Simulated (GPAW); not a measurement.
# Zincblende BAs: fall of the electronic dielectric constant under a scissors shift

## Problem

Boron arsenide in the zincblende structure is a semiconductor of very high thermal conductivity. Its electronic dielectric constant, the response with the nuclei held still, sets the refractive index in the transparent range and the screening of charges. Density-functional bands in the local-density approximation (LDA) usually have too small a gap. A common remedy is the scissors correction, which raises all empty bands by the same energy $\Delta$. The question is how far this lowers the dielectric constant, when the only spectral information used is the unshifted $\varepsilon_1$ at two photon energies.

| quantity | symbol | value | unit | origin |
| --- | --- | --- | --- | --- |
| origin of the cell | $\text{cell}$ | measured (diffraction) | – | structure |
| k-point mesh of the calculation | $\mathbf{k}$ | 16×16×16 | – | setting of the run |
| Lorentzian broadening of the spectrum | $\eta$ | 0.1 | eV | setting of the run |
| least direct gap on the mesh | $E_g^{dir}$ | 3.271 | eV | computed [1] |
| scissors shift | $\Delta$ | 1 | eV | chosen condition |
| static ε₁, unshifted, without local fields | $\varepsilon(0)$ | 10.107 | – | computed [2] |
| photon energy below the edge | $E_b$ | 1.626 | eV | chosen condition |
| ε₁ there, unshifted | $\varepsilon(E_b)$ | 11.045 | – | computed [2] |
| static ε₁, unshifted, with local fields (RPA) | $\varepsilon_{LF}(0)$ | 9.474 | – | computed [2] |

[1] Computed: GPAW 26.7.0, DFT, LDA, plane-wave PAW (GPAW data sets), scalar-relativistic, bands on a dense mesh at fixed density.

[2] Computed: GPAW 26.7.0, DFT, LDA, plane-wave PAW (GPAW data sets), scalar-relativistic, linear-response TDDFT, optical limit.

The fundamental gap of BAs is indirect, but transitions across it need a phonon and do not enter a sum over vertical transitions. The edge that matters here is therefore the least direct gap, and $E_b$ lies at about half of it.

1. Find how the shift changes the contribution of a single transition to $\varepsilon(0)-1$.
2. Obtain one effective transition energy from the dispersion below the edge.
3. Estimate the shifted dielectric constant without and with local fields, and the relative fall of the refractive index.
4. Find a lower bound from the unshifted constant and the direct gap, and judge the estimate against a sum over states with shifted bands.

## What the shift leaves unchanged

For independent electrons, with both spins counted and in Gaussian units,

$$\varepsilon(0)-1=\frac{16\pi e^2}{N_kV}\sum_{\mathbf{k},v,c}\frac{|\langle c|x|v\rangle|^2}{E_{cv}},\qquad E_{cv}=E_c-E_v ,$$

where $V$ is the cell volume and $N_k$ the number of $\mathbf{k}$ points. The crystal is cubic, so one direction $x$ suffices.

The scissors operator changes energies but not orbitals. The position matrix elements stay as they were, and only the denominators become $E_{cv}+\Delta$. Each transition's share of $\varepsilon(0)-1$ is thus multiplied by $E_{cv}/(E_{cv}+\Delta)$, while the absorption spectrum $\varepsilon_2$ moves up rigidly with its height kept.

A formula written with momentum matrix elements needs care. For a local potential $p_{cv}=im\omega_{cv}x_{cv}$, with the unshifted frequency. Putting the shifted frequency into this relation at fixed $p_{cv}$ would alter $x_{cv}$, although the orbitals have not changed. The share would then scale with the cube of the ratio, and the fall would come out far too large.

## One oscillator from the dispersion

At a photon energy $E$ below the edge, $1/E_{cv}$ in the sum is replaced by $E_{cv}/(E_{cv}^2-E^2)$. The approximation is to give all transitions one energy $E_0$:

$$\varepsilon(E)-1=\bigl(\varepsilon(0)-1\bigr)\frac{E_0^2}{E_0^2-E^2}.$$

The ratio of the two susceptibilities is

$$q=\frac{\varepsilon(0)-1}{\varepsilon(E_b)-1}=\frac{10.107-1}{11.045-1}=0.90662 .$$

Since $q=1-E_b^2/E_0^2$,

$$E_0=\frac{E_b}{\sqrt{1-q}}=\frac{1.626\ \text{eV}}{\sqrt{1-0.90662}}=5.32\ \text{eV}.$$

This lies well above the direct gap, as it should: most of the oscillator strength belongs to transitions well above the edge.

## The shifted dielectric constant

The common scaling factor is

$$f=\frac{E_0}{E_0+\Delta}=\frac{5.32\ \text{eV}}{5.32\ \text{eV}+1.000\ \text{eV}}=0.8418 .$$

Without local fields,

$$\varepsilon_\Delta(0)=1+(10.107-1)\times0.8418=8.666 .$$

Local fields are the microscopic fields set up by the uneven charge response within the cell. Applying the same factor to the constant that includes them, in the random-phase approximation (RPA), is a further approximation:

$$\varepsilon_{\Delta,LF}(0)=1+(9.474-1)\times0.8418=8.133 .$$

The estimated fall is therefore 1.441 without local fields and 1.341 with them. With $n=\sqrt{\varepsilon}$, the refractive index at low photon energy falls by

$$-\frac{\delta n}{n}=100\,\%\times\left(1-\sqrt{\frac{8.133}{9.474}}\right)=7.3\,\% .$$

The fall in $\varepsilon$ is proportional to $\Delta/(E_0+\Delta)$, so a shift larger by a tenth makes it larger by about eight per cent.

## A bound from the direct gap

The factor $E_{cv}/(E_{cv}+\Delta)$ is smallest for the lowest transition energy. Placing all the strength at the direct gap gives a lower bound for the constant without local fields:

$$\varepsilon_{\min}=1+\frac{(10.107-1)\times3.271\ \text{eV}}{3.271\ \text{eV}+1.000\ \text{eV}}
=1+\frac{29.79\ \text{eV}}{4.271\ \text{eV}}=7.975 .$$

## Weighing the estimate

| quantity | by hand | reference | unit | hand value less reference |
| --- | --- | --- | --- | --- |
| without local fields, against the sum over states with shifted bands | 8.666 | 8.731 (a) | – | −0.065 (−0.7 %) |
| with local fields, against the RPA calculation with shifted bands | 8.133 | 8.234 (a) | – | −0.10 (−1.2 %) |

(a) Full calculation, as in [2].

The references are computed at the same LDA level with the bands shifted; they are not measurements. They test the use of one energy and one factor, not the scissors correction itself. Without local fields, both the estimate and the reference lie above the bound of 7.975, as they must. The small percentages also flatter the method, because the unshifted constant was an input. Measured on the fall alone, the unshifted constant less the shifted one, the estimate is too large by about 5 per cent without local fields and about 8 per cent with them.

The sign of the first miss follows from the spread of transition energies. Let angle brackets denote an average weighted by the shares of $\varepsilon(0)-1$, and let $u=1/E_{cv}$. The exact factor is $\langle 1/(1+\Delta u)\rangle$. This function is convex in $u$, so its average is at least $1/(1+\Delta\langle u\rangle)$. The dispersion, however, supplies $\sqrt{\langle u^2\rangle}$ in the limit of small $E_b$, and slightly more at finite $E_b$. That is never less than $\langle u\rangle$, so $E_0$ leans to low energies and $f$ comes out too small. An effective energy five or six per cent higher would remove the miss. The Lorentzian broadening is a minor matter: it changes the static constant by a relative amount of order $(\eta/E_{cv})^2$, at most about one part in a thousand.

The extra miss with local fields comes from the common factor. In the RPA they subtract from $\varepsilon$ a term of the form

$$\sum_{\mathbf{G},\mathbf{G}'\ne0}\varepsilon_{0\mathbf{G}}\,[B^{-1}]_{\mathbf{G}\mathbf{G}'}\,\varepsilon_{\mathbf{G}'0},$$

where $B$ is the block of the dielectric matrix with both reciprocal-lattice vectors nonzero. The two outer elements are each proportional to the response, whereas $B$ is unity plus a response term. If the whole response weakens by one factor, the subtraction therefore shrinks faster than that factor. The numbers agree: the subtraction, the constant without local fields less that with them, drops from 0.633 to about 0.50 in the full calculation, but only to 0.533 in the estimate. This accounts for the additional 0.04 or so.

For BAs, then, one oscillator gives the effect of a rigid shift to within a tenth of the fall. It is less safe as a prediction of the real crystal's dielectric constant. The 1 eV shift is a chosen value, and the attraction between electron and hole, absent from both estimate and reference, would raise the constant again.

Measured cost of this study's runs, whether or not they are used above (GPAW, LDA, BAs, 2 atoms, cutoff 450 eV), all on 1 thread of Intel Xeon at 2.80GHz (Skylake/Cascade Lake), shared host:

| run | k-mesh | local-field cutoff | runs | wall time |
| --- | --- | --- | --- | --- |
| SCF | 8×8×8 | – | 1 | 10 s |
| states at fixed density | 16×16×16 | – | 1 | 71 s |
| dielectric function | 16×16×16 | 60 eV | 2 | 15 to 19 s each |

Each time is that of one step. Some steps read the files of earlier runs, which need not all be listed here.

[Starting structures of one or more of these runs were taken from the Crystallography Open Database.]
